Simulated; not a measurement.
# CrTeSe (model structure): what the settings do to the optical spectrum, part 2 of 2

How far do the settings move the optical read-outs of CrTeSe (model structure)? The cell was made here by substitution or stacking, whether or not such a phase is known.

DFT, PBE, plane-wave PAW, default files, scalar-relativistic, independent-particle optical response without local fields.

So far. Step 4 (Functional LDA): The strongest peak, at 7.25 eV before, now lies at 1.33 eV (another peak of like height takes the lead), at about the same cost. Step 5 (Biaxial strain, x -2.0 %, y -2.0 %): The strongest peak goes from 7.25 to 7.36 eV, at about the same cost.

### Step 6. A changed input

In this try the input is made faulty on purpose, to show what that does.

input.yaml reads:

```yaml
crystal:
  lattice:
    - [3.5763355693, 2.8e-09, 0.0]
    - [-1.788167787, 3.097197454, 0.0]
    - [0.0, 0.0, 29.7069190161]
  atoms:
    - { symbol: Te, position: [0.0, 0.0, 0.2653815271] }
    - { symbol: Se, position: [0.6666666667, 0.3333333333, 0.3712056445] }
    - { symbol: Cr, position: [0.3333333333, 0.6666666667, 0.32649323], spin: 3.0 }
  periodic: [true, true, false]
magnetization:
  spin_polarized: true
kpoints:
  mp_grid: { grid: [11, 11, 1] }
scf:
  occupations: { method: fermi_dirac, width: 0.05 }
  n_extra_bands: 2
  max_iter: 60
hamiltonian:
  xc: pbe
  pseudopotentials: { kind: paw }
output:
  optics:
    e_range: [0, 10]
    de: 0.05
    sigma: 0.15
    drude_damping: 0.1
    nscf_kmesh: { grid: [21, 21, 1] }
    bands: scf
```

On the command line:

```sh
> dft run input.yaml --threads 4 --pin off --max-ram 8192MiB --backend cpu --events-out ev --progress --plain --runs-dir out
```

Numbers of over 12 decimals in the logs are rounded to 6 here.

What it wrote:

```text
Warning: the band count 25 (scf.n_extra_bands) hosts the net moment |M| = 3.0000 μB (N_el = 46) but caps the reachable moment at 2·n_bands − N_el = 4.0000 μB, below the 30 bands that the automatic rule leaves for it — a moment growing past the seed, or the majority channel's smearing tail, pins there with fewer empty majority states than that count leaves; raise or omit scf.n_extra_bands unless the cap is intended
scf.n_extra_bands = 2 over 23 filled bands (N_el = 46.0): the run solves 25 bands
Engine: dft, x86_64-unknown-linux-gnu
Pseudopotentials: kind: paw
Pseudopotential: Te, paw, valence charge 16, recommended cutoff 420 eV (normal), Te.paw
Pseudopotential: Se, paw, valence charge 16, recommended cutoff 420 eV (normal), Se.paw
Pseudopotential: Cr, paw, valence charge 14, recommended cutoff 420 eV (normal), Cr.paw
Functional definition: PBE
  parameter kappa = 0.804
  parameter beta = 0.066725
  exchange = pbe_x(kappa = kappa, mu = beta*pi^2/3)
  correlation = pbe_c(beta = beta)
Crystal: 3 atoms, lattice volume = 329.052 Å³
Basis set: ecut = 420 eV, 6309 PW (Γ)
Bands: 25, of which v1, the nominal top of the filled ones, is band 23 counted from 1 (22 counted from 0)
Symmetry: 6 space group operations
Space group: P3m1 (ITA 156), of the structure as read, at distance tolerance 6.9e-5 Å
Magnetic group: BNS 156.49 (UNI 1279), of the structure as read, at distance tolerance 6.9e-5 Å
k-points: 16 of 121 (time reversal used)
Non-local potential: Te, projectors of the file, l = 0: 2, l = 1: 2, l = 2: 2, l = 3: 2
Non-local potential: Se, projectors of the file, l = 0: 2, l = 1: 2, l = 2: 3, l = 3: 1
Non-local potential: Cr, projectors of the file, l = 0: 3, l = 1: 2, l = 2: 3, l = 3: 1
PAW form: soft (Blöchl's): semilocal exchange-correlation on the pseudo side does not see the compensation charge
PAW one-centre angular grid: Te, 590 points (default); XC on 64 Gauss nodes
PAW one-centre angular grid: Se, 590 points (default); XC on 64 Gauss nodes
PAW one-centre angular grid: Cr, 590 points (default); XC on 64 Gauss nodes
Initial density: superposition of atomic densities (neutral atoms: chi_scale 0, normalization atom)
Starting moments: Σ|m| = 3 μB on 1 of 3 sites
Initial wavefunctions: pseudopotential atomic-orbital guess
Functional: x = pbe(κ = 0.804, μ = 0.219515), c = pbe(β = 0.066725)
SCF iter   1: F=—  HF=-15828.006628 eV  |F-HF|=—  |Δ(HF+E_count)|=         —  Δρ=3.00e-2 (↑3.00e-2 ↓1.76e-2)  dr2=8.45e0  dr2_m=2.17e-1  M=2.287 μB ∫|m|=2.692 μB  β_m=0.30  ethr=3.10e-3  ⟨swp⟩=6.5  Hψ=3751  notcnv=0
Mixer restart at iter 1: flushing history
[...]
SCF iter  11: F=—  HF=-15827.759660 eV  |F-HF|=—  |Δ(HF+E_count)|=   4.25e-8  Δρ=8.67e-7 (↑8.67e-7 ↓3.69e-7)  dr2=5.74e-9  dr2_m=4.12e-10  M=2.427 μB ∫|m|=3.229 μB  β_m=0.81  ethr=1.23e-10  ⟨swp⟩=3.2  Hψ=1620  notcnv=0
SCF iter  12: F=—  HF=-15827.759660 eV  |F-HF|=—  |Δ(HF+E_count)|=   2.76e-9  Δρ=1.54e-7 (↑1.54e-7 ↓1.32e-7)  dr2=3.39e-10  dr2_m=3.50e-11  M=2.427 μB ∫|m|=3.229 μB  β_m=0.79  ethr=1.25e-11  ⟨swp⟩=3.1  Hψ=1667  notcnv=0
SCF iter  13: F=—  HF=-15827.759660 eV  |F-HF|=—  |Δ(HF+E_count)|=  2.06e-10  Δρ=7.31e-8 (↑7.31e-8 ↓3.57e-8)  dr2=3.49e-11  dr2_m=3.80e-12  M=2.427 μB ∫|m|=3.229 μB  β_m=0.76  ethr=1.00e-12  ⟨swp⟩=3.6  Hψ=1840  notcnv=0
SCF iter  14: F=—  HF=-15827.759660 eV  |F-HF|=—  |Δ(HF+E_count)|=  8.91e-11  Δρ=1.85e-8 (↑1.85e-8 ↓1.26e-8)  dr2=5.45e-12  dr2_m=2.99e-13  M=2.427 μB ∫|m|=3.229 μB  β_m=0.71  ethr=1.00e-12  ⟨swp⟩=1.8  Hψ=890  notcnv=0
SCF iter  15: F=-15827.759660 eV  HF=-15827.759660 eV  |F-HF|=1.26e-10  |Δ(HF+E_count)|=  5.82e-11  Δρ=1.00e-8 (↑1.00e-8 ↓3.79e-9)  dr2=6.52e-13  dr2_m=6.67e-14  M=2.427 μB ∫|m|=3.229 μB  ethr=1.00e-12  ⟨swp⟩=4.2  Hψ=2996  notcnv=0
SCF 1 converged in 15 iterations: F = -15827.759660 eV  dr2 = 6.52e-13
[...]
NSCF: frozen V_eff on 48 k-points
SCF converged after 15 iterations
Magnetization: 2.4274 μB (24.2137 up, 21.7863 down)
Absolute magnetization: 3.2221 μB (∫|ρ↑−ρ↓|, with the PAW one-centre terms)
Spin contamination: 0.2156 ħ² per cell (⟨S²⟩ above its minimum at these occupations)
Per-site moments (μB) at R_I (Å): [(-0.136287, 1.134129), (-0.119547, 1.012743), (2.503466, 1.012743)]
Free energy (F): -15827.759660 eV
Harris-Foulkes:  -15827.759660 eV  (|F-HF|=1.26e-10)
Internal energy: -15827.746301 eV  (E = F + TS)
E sigma→0 (E₀):  -15827.752980 eV
Entropy (-TS):   -0.013359 eV (-4.453 meV/atom)
Fermi energy:    -5.235144 eV
--- Per-component energies (eV) ---
  E_band       = -1554.517856
  E_kinetic    = 640.336580
  E_local      = -105664.926557  (includes V_loc(G=0)·N_el)
  E_nonlocal   = -823.687466
  E_hartree    = 52538.123929
  E_xc         = -366.840647
  E_vxc        = -378.584522  (∫ρ·V_xc dr)
  E_paw        = -7771.235105  (= ΣΔE_a)
  E_vpaw       = -403.903277  (= ΣTr[D̂ρ^β])
  E_aug_tail   = -0.000398  (compensation charges beyond the density's cutoff)
  E_ewald      = 45620.483363
  E_smearing   = -0.013359  (= −TS)
  E_closure    = 0.000000  (closes the sum)
  Σ components = -15827.759660   (vs F -15827.759660, Δ=0.00e0)
--- Band table (eV; the first three rows and the last of 32) ---
  k-point 0 ↑: bands = [... 19 lower, -6.9536, -6.4024, -6.4024, -5.4697, -3.8779, -3.8779]
  k-point 1 ↑: bands = [... 19 lower, -6.8236, -6.4770, -6.4617, -5.5432, -4.2753, -3.9584]
  k-point 2 ↑: bands = [... 19 lower, -7.0866, -6.6095, -6.5793, -5.7420, -4.8555, -4.2332]
  k-point 15 ↓: bands = [... 19 lower, -7.9581, -7.0761, -6.9907, -3.4737, -3.2331, -3.1355]
  the weakly bound empty levels are not read free of the cell's end (no_gap_told)
Error: optics analysis refused: optics requires conduction headroom: the topmost of the 25 computed bands holds f = 6.080e-1 of g_s = 1 at k-point 8 (solve channel 0), further from zero than 0.01 × g_s, within which a band counts as empty; raise scf.n_extra_bands until the topmost band is empty at every k-point
```

The job ended after 14 s (4 threads of Intel Xeon 6975P-C (Granite Rapids), shared host; peak memory 0.78 GiB).

The run ended with an error after its SCF cycle had converged; no result of it is taken.

The program's message: “Error: optics analysis refused: optics requires conduction headroom: the topmost of the 25 computed bands holds f = 6.080e-1 of g_s = 1 at k-point 8 (solve channel 0), further from zero than 0.01 × g_ …”

The fault put into the input: too few empty bands for the window (output.optics.bands = "scf" and scf.n_extra_bands = 2).

The cure is to go back to the base run's input.

### Step 7. Uniaxial strain, x -2.0 %

How does the response follow a deformation of the cell?

input.yaml, as its differences from that of step 6:

```diff
@@ -2,4 +2,4 @@
   lattice:
-    - [3.5763355693, 2.8e-09, 0.0]
-    - [-1.788167787, 3.097197454, 0.0]
+    - [3.5048088579, 2.8e-09, 0.0]
+    - [-1.7524044313, 3.097197454, 0.0]
     - [0.0, 0.0, 29.7069190161]
@@ -16,4 +16,2 @@
   occupations: { method: fermi_dirac, width: 0.05 }
-  n_extra_bands: 2
-  max_iter: 60
 hamiltonian:
@@ -27,3 +25,3 @@
     drude_damping: 0.1
-    nscf_kmesh: { grid: [21, 21, 1] }
-    bands: scf
+    nscf_kmesh: { grid: [20, 20, 1] }
+    bands: { spectra_wanted_up_to: 10 }
```

What it wrote:

```text
[...]
Crystal: 3 atoms, lattice volume = 322.471 Å³
Basis set: ecut = 420 eV, 6237 PW (Γ)
Bands: 30, of which v1, the nominal top of the filled ones, is band 23 counted from 1 (22 counted from 0)
[...]
k-points: 36 of 121 (time reversal used)
[...]
SCF 1 converged in 14 iterations: F = -15827.749324 eV  dr2 = 1.73e-13
[...]
SCF converged after 14 iterations
Magnetization: 2.4331 μB (24.2166 up, 21.7834 down)
[...]
Free energy (F): -15827.749324 eV
[...]
Fermi energy:    -5.176151 eV
[...]
(head of the table of spectra)
# intraband_term = drude
# n_periodic_directions = 2
[...]
# eps1_interband_at_0_completed(xx yy zz) = 9.093672 9.574911 2.862347
# k_sum = mesh_cells
# eps2_relative_error = 0.0030
# drude_weight_relative_error = 0.0040
# eps1_interband_at_0_relative_error = 0.0158
# f_sum_interband_n_eff(xx yy zz) = 18.258314 18.266350 18.951767
# f_sum_interband_n_eff_momentum_only(xx yy zz) = 13.672314 13.697457 14.139989
# fermi_ev = -5.190297
# fermi_mp_grid = 20 20 1
# fermi_mp_shift = 0 0 0
# occupation_method = fermi_dirac
# smearing_width_ev = 5e-2
# drude_damping_ev = 1e-1
[...]
# drude_plasma_energy_ev(xx yy zz) = 1.773061 1.734111 0.000000
# f_sum_intraband_n_eff(xx yy zz) = 0.735231 0.703283 0.000000
# f_sum_n_eff(xx yy zz) = 18.993545 18.969633 18.951767 of n_electrons = 46.000000
```

Wall time 3.6 min (4 threads); peak memory 4.9 GiB.

Numbers from this step:

| Property | Result |
| --- | --- |
| magnetization | 2.433 μB |
| absolute magnetization | 3.161 μB |
| site moments | -0.1245, -0.1079, 2.465 μB |
| strongest absorbance peak | 7.302 eV |
| peak absorbance | 13.76 % |
| spectra valid up to | 15.33 eV |
| program's estimate of the k-sum error in Im epsilon | 0.3 % |
| electrons in the f-sum | 18.99 |

The atoms keep their fractional positions in the strained cell; they aren't relaxed.

The strongest peak goes from 7.25 to 7.30 eV, at 2.2 times the base run's time.

### Step 8. The ladder

Missteps, static runs and runs along another axis are left out of this table.

Times are for 4 threads of Intel Xeon 6975P-C (Granite Rapids), shared host. Results by setting:

```tsv
no.	run	strongest absorbance peak (eV)	time	memory (GiB)
1	spectrum	7.252	97 s	2.9
2	functional LDA	1.327	1.7 min	2.9
3	biaxial strain, x -2.0 %, y -2.0 %	7.357	89 s	2.8
4	uniaxial strain, x -2.0 %	7.302	3.6 min	4.9
```

### Step 9. Outcome

```json
{
 "strongest absorbance peak": "7.25 eV",
 "peak absorbance": "13.3 %"
}
```

In words: In the base run the highest peak of the absorbance, the carriers’ rise at the lowest energies apart, is 13.3 % of normally incident light, at 7.25 eV (E ∥ x, up to 10 eV). The carriers' damping of 0.1 eV is typed, not computed; it shapes the response at the lowest energies. Spin-orbit coupling is left out although heavy atoms are present. The magnetic state comes from one start and need not be the lowest. In the base run the cell is 29.7 Å high, and the in-plane polarisability is (ε − 1) times that height over 4π; a run in another cell uses its own height. The Fermi-Dirac width of 0.05 eV acts as an electron temperature of 580 K in the carriers' term.

[Logs are printed without paths, hosts, clocks, repeated set-up lines and the standing remarks that a program may print on its own settings, such as how far it seeks lower states.]

[Hosts, paths, dates, database ids (printed as entryN), source tags and the programs' standing remarks are cut or masked in the printed files.]
